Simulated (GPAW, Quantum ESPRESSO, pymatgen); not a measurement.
# Which functional reproduces the cell of HfV2?, part 2 of 2

A determination of HfV2 (Journal of the Less-Common Metals 15 13 1968; from the Crystallography Open Database) has the symmetry Fd-3m by its coordinates and, in the standard setting, a = 7.3980 Å; the temperature isn't stated. Of 2 other database entries left by a screen for date, conditions and known doubts (one for each paper, copies merged, outliers from papers on other subjects dropped), 2 agree within 0.3 % on the edges; their volumes differ by -0.5 to +0.6 %. The runs start from another database entry of the same phase, one of these (a = 7.3870 Å). The calculations give a static lattice, without the thermal and zero-point expansion that the measured cell holds, so a cell somewhat smaller than measured can be the better one. How near does each level of theory come, and at what cost?

Plane-wave DFT relaxations.

So far, conv a (Å): step 2 (PBEsol, the base run (Quantum ESPRESSO, GBRV 1.5 ultrasoft)) 7.22; step 3 (LDA) 7.14; step 4 (vdW-DF-cx) 7.21.

### Step 5. rVV10

Level of this step: DFT, rVV10, plane waves, GBRV 1.5 ultrasoft potentials, scalar-relativistic, ferromagnetic start, cell and ions relaxed at zero pressure, no thermal or zero-point expansion (Quantum ESPRESSO).

rVV10 joins a stiff exchange to a nonlocal correlation term; it runs on the PBE potentials.

pw.in

```
&control
  calculation = 'vc-relax'
  pseudo_dir = './'
  outdir = './tmp'
  disk_io = 'none'
  tstress = .true.
  tprnfor = .true.
  forc_conv_thr = 3.89e-04
  etot_conv_thr = 1.0e-4
  nstep = 60
/
&system
  ibrav = 0
  nat = 6
  ntyp = 2
  ecutwfc = 40
  ecutrho = 240
  occupations = 'smearing'
  smearing = 'fd'
  degauss = 0.00367
  input_dft = 'rvv10'
  nspin = 2
  starting_magnetization(2) = 0.40
/
&electrons
  conv_thr = 3.0e-08
  mixing_beta = 0.4
  electron_maxstep = 120
/
&ions
/
&cell
  press_conv_thr = 0.15
/
ATOMIC_SPECIES
  Hf 178.490 hf_pbe_v1.uspp.F.UPF
  V 50.941 v_pbe_v1.4.uspp.F.UPF
CELL_PARAMETERS angstrom
  0.00000000 3.69350000 3.69350000
  3.69350000 0.00000000 3.69350000
  3.69350000 3.69350000 0.00000000
ATOMIC_POSITIONS crystal
  Hf 0.00000000 0.00000000 0.00000000
  Hf 0.25000000 0.25000000 0.25000000
  V 0.62500000 0.62500000 0.62500000
  V 0.12500000 0.62500000 0.62500000
  V 0.62500000 0.62500000 0.12500000
  V 0.62500000 0.12500000 0.62500000
K_POINTS automatic
  8 8 8 0 0 0
```

On the command line:

```sh
OMP_NUM_THREADS=1 mpirun -n 8 pw.x -nk 8 -in pw.in > pw.x.log
```

The program printed:

```text
[banner, memory and clock lines left out]
Program PWSCF v.7.5 starts

          URL

     IMPORTANT: XC functional enforced from input :
     Exchange-correlation= RVV10
                           (   1   4  13   4  26   0   0)
     Any further DFT definition will be discarded
     Please, verify this is what you really want

     Message from routine setup:
[...]
Computing stress (Cartesian axis) and pressure

     negative rho (up, down):  1.127E-01 1.127E-01
          total   stress  (Ry/bohr**3)                   (kbar)     P=       -0.32
[...]
-0.00000000  -0.00000216  -0.00000000           -0.00       -0.32       -0.00
  -0.00000000  -0.00000000  -0.00000216           -0.00       -0.00       -0.32

     Message from routine punch:
     Nothing written, as per user request (disk_io='none')

     [... timings left out ...]
[key lines of the parts left out:]
!    total energy              =    -899.15662556 Ry
total magnetization       =     0.00 Bohr mag/cell
the Fermi energy is    15.4256 ev
convergence has been achieved in  41 iterations
```

Elapsed: 4.9 min, on 8 MPI ranks of Arm Neoverse V2, shared host; peak memory 2.3 GiB; 39 min of CPU time.

Conventional cell: a = 7.3347 Å (-0.86 %); volume 16.442 Å³ an atom; the starting moments died out.

rVV10: volume error -2.5 %, against -7.1 % for PBEsol; the edges move by 1.63 % at most.

### Step 6. LDA (GPAW)

LDA is run once more in GPAW, as an independent check.

An ASE script drives it: GPAW 26.7.0, plane waves to 700 eV, k-mesh 8×8×8, Fermi–Dirac 0.05 eV, symmetry fixed, BFGS on atoms and cell to 0.01 eV/Å.

On the command line:

```sh
OMP_NUM_THREADS=1 mpirun -n 8 gpaw python run.py > run.log
```

The program printed:

```text
Step     Time          Energy          fmax
BFGS:    0 --:--:--      -54.322012        1.445943
BFGS:    1 --:--:--      -54.407352        1.309261
BFGS:    2 --:--:--      -54.764985        0.149390
BFGS:    3 --:--:--      -54.769159        0.012994
BFGS:    4 --:--:--      -54.769188        0.000130
converged: True
cell: [ 5.05226  5.05226  5.05226 60.      60.      60.     ]
pressure (GPa): -0.001
```

Conventional cell: a = 7.1450 Å (-3.42 %); volume 15.198 Å³ an atom; the starting moments died out.

LDA (GPAW): volume error -9.9 %, against -10.3 % for LDA; the edges move by 0.13 % at most.

### Step 7. PBEsol-D3(BJ)

Semilocal functionals miss long-range dispersion, so an attractive term is added, which should shrink the cell.

pw.in, as its differences from that of step 5:

```diff
@@ -20,3 +20,5 @@
   degauss = 0.00367
-  input_dft = 'rvv10'
+  vdw_corr = 'dft-d3'
+  dftd3_version = 4
+  dftd3_threebody = .false.
   nspin = 2
@@ -35,4 +37,4 @@
 ATOMIC_SPECIES
-  Hf 178.490 hf_pbe_v1.uspp.F.UPF
-  V 50.941 v_pbe_v1.4.uspp.F.UPF
+  Hf 178.490 hf_pbesol_v1.uspp.F.UPF
+  V 50.941 v_pbesol_v1.4.uspp.F.UPF
 CELL_PARAMETERS angstrom
```

On the command line:

```sh
OMP_NUM_THREADS=1 mpirun -n 8 pw.x -nk 8 -in pw.in > pw.x.log
```

The program printed:

```text
[banner, memory and clock lines left out]
Program PWSCF v.7.5 starts

          URL

     Message from routine setup:
     using ibrav=0 with symmetry is DISCOURAGED, use correct ibrav instead

     G-vector sticks info

     bravais-lattice index     =            0
     lattice parameter (alat)  =       9.8708  a.u.
     unit-cell volume          =     680.0501 (a.u.)^3
     number of atoms/cell      =            6
[...]
[... timings left out ...]
Note: The following floating-point exceptions are signalling: IEEE_UNDERFLOW_FLAG
Note: The following floating-point exceptions are signalling: IEEE_UNDERFLOW_FLAG
Note: The following floating-point exceptions are signalling: IEEE_UNDERFLOW_FLAG
[...]
Note: The following floating-point exceptions are signalling: IEEE_UNDERFLOW_FLAG
Note: The following floating-point exceptions are signalling: IEEE_UNDERFLOW_FLAG
[key lines of the parts left out:]
!    total energy              =    -897.26558705 Ry
total magnetization       =    -0.00 Bohr mag/cell
the Fermi energy is    16.8954 ev
convergence has been achieved in  23 iterations
```

It took 3.9 min on 8 MPI ranks; peak memory 1.3 GiB.

Conventional cell: a = 7.1191 Å (-3.77 %); volume 15.033 Å³ an atom; the starting moments died out.

PBEsol-D3(BJ): volume error -10.9 %, against -7.1 % for PBEsol; the edges move by 1.36 % at most.

### Step 8. All runs together

| run | Δa (%) | ΔV (%) | wall time |
| --- | --- | --- | --- |
| PBEsol | -2.44 | -7.1 | 3.8 min |
| LDA | -3.55 | -10.3 | 4.4 min |
| vdW-DF-cx | -2.49 | -7.3 | 4.4 min |
| rVV10 | -0.86 | -2.5 | 4.9 min |
| LDA (GPAW) | -3.42 | -9.9 | – |
| PBEsol-D3(BJ) | -3.77 | -10.9 | 3.9 min |

Quantum ESPRESSO times are on 8 MPI ranks of Arm Neoverse V2, shared host.

### Step 9. Summary of results

| Item | Value |
| --- | --- |
| measured volume | 16.871 Å³ an atom |
| range over the levels shown, base settings | -10.9 to -2.5 % |
| a, rVV10 | 7.3347 Å (measured 7.3980 Å) |

What this shows: Among the levels shown here at base settings, second runs of a level in another program or with other potentials apart, nearest the measured volume is rVV10 (-2.5 %) and furthest PBEsol-D3(BJ) (-10.9 %). Thermal and zero-point motion add to the measured volume, from a few tenths of a percent in stiff or open networks to a few percent in soft salts, soft metals and crystals of the lightest elements, and a static lattice lacks it, so the fair target lies somewhat below the measured value, by an amount that wasn't calculated. The other entries differ from the reference by up to 0.6 % in volume. The order among levels that lie close together is therefore not settled, and convergence was looked at for the base level at most. PBEsol adds 3.1 points of volume to LDA, and both lie below the measurement. Dispersion changes the volume by -3.7 points in PBEsol-D3(BJ). LDA (GPAW) lands +0.4 points from the LDA run in Quantum ESPRESSO; its own cutoff and mesh weren't tested. No run shown here has spin-orbit coupling, which can matter for elements this heavy. Among the Quantum ESPRESSO levels shown, wall times run from 3.8 min (PBEsol) to 4.9 min (rVV10); they depend on the number of relaxation steps and on a shared host as well as on the functional. The series held 10 more runs that this account leaves out, of which 2 used unsound settings on purpose and 2 others didn't finish. Their results may lie outside the ranges given here.

[Logs are printed without paths, hosts, clocks, repeated set-up lines and the standing remarks that a program may print on its own settings, such as how far it seeks lower states.]

[Hosts, paths, dates, database ids (printed as entryN), source tags and the programs' standing remarks are cut or masked in the printed files.]

[Quantum ESPRESSO's closing line is left out.]
